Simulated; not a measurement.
# CeNiAsO: parallel and opposed starts, part 2 of 2

Wanted: the moments of CeNiAsO and the energy of each order that was tried.

Plane-wave spin-polarised DFT; first run at PBE with U = 6 eV on Ce f; each input names its own settings.

So far. Step 3 (Run 2 (antiferro +−+−)): The run ends antiferromagnetic, with moments up to 0.920 μB; some typed moments fell under 0.15 μB. Step 5 (Run 4 (antiferro q=(0,0,1/2) +−+−−+−+)): The run ends antiferromagnetic, with moments up to 0.920 μB; some typed moments fell under 0.15 μB.

In doubt: a part-filled 4f shell, where there is one, can sit in one of many states (step 6), so energies may not be the lowest and differences between runs may mislead; couplings from runs with rigid moments are approximate, which bears on exchange couplings and what follows from them; derivatives with an open 4f shell can jump between states (in some of the runs), which bears on exchange couplings and what follows from them.

### 6. Order 5, typed as ferro ++++

The density is converged from the given moments; the state reached depends on that start.

An open shell under U can end in several orbital states, so this order is run again from the occupation matrices of the lowest run so far.

input.yaml

```yaml
crystal:
  lattice:
    - [4.014537, 0.0, 0.0]
    - [0.0, 4.014537, 0.0]
    - [0.0, 0.0, 7.90723]
  atoms:
    - { symbol: Ce, position: [0.0, 0.5, 0.845261], spin: 1.0 }
    - { symbol: Ce, position: [0.5, 0.0, 0.154739], spin: 1.0 }
    - { symbol: Ni, position: [0.0, 0.0, 0.5], spin: 1.0 }
    - { symbol: Ni, position: [0.5, 0.5, 0.5], spin: 1.0 }
    - { symbol: As, position: [0.0, 0.5, 0.351368] }
    - { symbol: As, position: [0.5, 0.0, 0.648632] }
    - { symbol: O, position: [0.0, 0.0, 0.0] }
    - { symbol: O, position: [0.5, 0.5, 0.0] }
magnetization:
  spin_polarized: true
kpoints:
  mp_grid: { grid: [10, 10, 6] }
hamiltonian:
  xc: pbe
  hubbard:
    occupation_matrices:
      a0_more:
        matrix:
          - [0.0093, 0.0, 0.0, -0.0004, 0.0, 0.0, 0.0]
          - [0.0, 0.0082, 0.0, 0.0, 0.0, -0.0003, 0.0]
          - [0.0, 0.0, 0.6355, 0.0, 0.0, 0.0, -0.4696]
          - [-0.0004, 0.0, 0.0, 0.021, 0.0, 0.0, 0.0]
          - [0.0, 0.0, 0.0, 0.0, 0.0107, 0.0, 0.0]
          - [0.0, -0.0003, 0.0, 0.0, 0.0, 0.0109, 0.0]
          - [0.0, 0.0, -0.4696, 0.0, 0.0, 0.0, 0.3641]
      a0_less:
        matrix:
          - [0.0087, 0.0, 0.0, 0.0, 0.0, 0.0, 0.0]
          - [0.0, 0.0074, 0.0, 0.0, 0.0, -0.0007, 0.0]
          - [0.0, 0.0, 0.007, 0.0, 0.0, 0.0, 0.001]
          - [0.0, 0.0, 0.0, 0.0191, 0.0, 0.0, 0.0]
          - [0.0, 0.0, 0.0, 0.0, 0.0101, 0.0, 0.0]
          - [0.0, -0.0007, 0.0, 0.0, 0.0, 0.0103, 0.0]
          - [0.0, 0.0, 0.001, 0.0, 0.0, 0.0, 0.0098]
      a1_more:
        matrix:
          - [0.0093, 0.0, 0.0, 0.0004, 0.0, 0.0, 0.0]
          - [0.0, 0.6355, 0.0, 0.0, 0.0, 0.4696, 0.0]
          - [0.0, 0.0, 0.0082, 0.0, 0.0, 0.0, 0.0003]
          - [0.0004, 0.0, 0.0, 0.021, 0.0, 0.0, 0.0]
          - [0.0, 0.0, 0.0, 0.0, 0.0107, 0.0, 0.0]
          - [0.0, 0.4696, 0.0, 0.0, 0.0, 0.3641, 0.0]
          - [0.0, 0.0, 0.0003, 0.0, 0.0, 0.0, 0.0109]
      a1_less:
        matrix:
          - [0.0087, 0.0, 0.0, 0.0, 0.0, 0.0, 0.0]
          - [0.0, 0.007, 0.0, 0.0, 0.0, -0.001, 0.0]
          - [0.0, 0.0, 0.0074, 0.0, 0.0, 0.0, 0.0007]
          - [0.0, 0.0, 0.0, 0.0191, 0.0, 0.0, 0.0]
          - [0.0, 0.0, 0.0, 0.0, 0.0101, 0.0, 0.0]
          - [0.0, -0.001, 0.0, 0.0, 0.0, 0.0098, 0.0]
          - [0.0, 0.0, 0.0007, 0.0, 0.0, 0.0, 0.0103]
    sites:
      - { site: 0, l: f, u_eff: 6.0, starting_ns: [{ spin: up, occupation_matrix: a0_more }, { spin: down, occupation_matrix: a0_less }] }
      - { site: 1, l: f, u_eff: 6.0, starting_ns: [{ spin: up, occupation_matrix: a1_more }, { spin: down, occupation_matrix: a1_less }] }
scf:
  occupations: { method: fermi_dirac, width: 0.15 }
  lower_state_search: "off"
checkpoint:
  write: ground.run
  compress: false
  write_wavefunctions: false
  write_every: 100000
```

On the command line:

```bash
> dft run input.yaml --threads 4 --pin off --max-ram 8192MiB --backend cpu --events-out ev --progress --plain --runs-dir out
```

Wall time 2.4 min (4 threads of Arm Neoverse V2, shared host); peak memory 1.5 GiB.

The run ends ferromagnetic, with moments up to 0.920 μB; some typed moments fell under 0.15 μB.

It ends on the same state as the earlier run of this order.

### 7. The states side by side

Lowest of the starts tried; no proof of the ground state; magnetic atoms are those with over 0.14 μB in the lowest state with moments; «order kept» is no where a typed moment turned over or fell under 0.15 μB. Ranking, by row:

```csv
typed order,final state,order kept,energy over the lowest (meV an atom),energy (meV a magnetic atom),largest moment (μB),net moment (μB a cell),atoms
antiferro +-+-,antiferromagnetic,no,0,0,0.92,0,8
ferro ++++,ferromagnetic,no,0.015,0.062,0.92,1.996,8
"antiferro q=(0,0,1/2) +-+--+-+",antiferromagnetic,no,0.018,0.073,0.92,0,16
```

### 8. Summary of results

```json
{"lowest state found": "antiferromagnetic (typed antiferro +−+−)", "largest site moment in that state": "0.920 μB", "net moment a cell in that state": "0 μB", "next state": "ferromagnetic, 0.0618 meV a magnetic atom higher"}
```

In words: Of the runs that finished, the antiferromagnetic state from the start «antiferro +−+−» lies lowest, with moments up to 0.920 μB, 0.062 meV a magnetic atom below the next, a ferromagnetic state. The two lowest states lie so close that the mesh, the functional or spin–orbit coupling could swap them. A coupling run on the lowest state with moments reads a negative rotation (-0.48 meV a cell at q = (0.40, 0.40, -0.50) of its cell, a point of a coarse mesh), so another order, collinear or not, may lie lower; for orders in the ranking the self-consistent energies outweigh this reading. Not in the ranking, since the run did not finish: «antiferro q=(1/2,1/2,0) +−+−+−+−».

**Limits.** Only free energies at a smearing of 0.15 eV are compared; with states at the Fermi level the differences shift at zero width. Only the starts of this study were tried; further patterns, canted and longer-period orders are not in the ranking. Computed site moments are spin alone, inside a sphere; measured ones hold the orbital part as well. The cell is a computed entry of a database, at its computed volume; whether it is the phase that this substance takes at low temperature was not checked, so the results belong to this structure alone. The program's own search for lower states was off in the run that this rests on. This state has no gap, for one spin at least. Whether the real crystal is a metal was not checked: correlation or a distortion that this level or cell lacks can open a gap in such compounds, and a U can create order in a metal. Compounds of Ce, Sm and Yb can be of mixed valence; a U then imposes a local moment that the real crystal need not have. Open f shells have many stationary orbital fillings and no spin–orbit coupling acts here, so the state need not be the lowest and spin-only moments miss the orbital part.

Computed beside measured:

```
        quantity  measured  PBE with U = 6 eV on Ce f
moment (Ce) (μB)      0.37            0.92 (+148.6 %)
```

Measured values from arxiv:1707.09645 (2017).

Verdict: The moment is off by +148.6 %. No cell relaxation is part of this session.

[Logs and program files are shortened in this print: banners, set-up blocks, solver, clock and traceback lines can be left out without a mark of their own.]

[Logs are printed without paths, hosts, clocks, repeated set-up lines and the standing remarks that a program may print on its own settings, such as how far it seeks lower states.]

[Hosts, paths, dates, database ids (printed as entryN), source tags and the programs' standing remarks are cut or masked in the printed files.]

[Where a cell is said to come from a database of computed structures, the database is the Materials Project.]
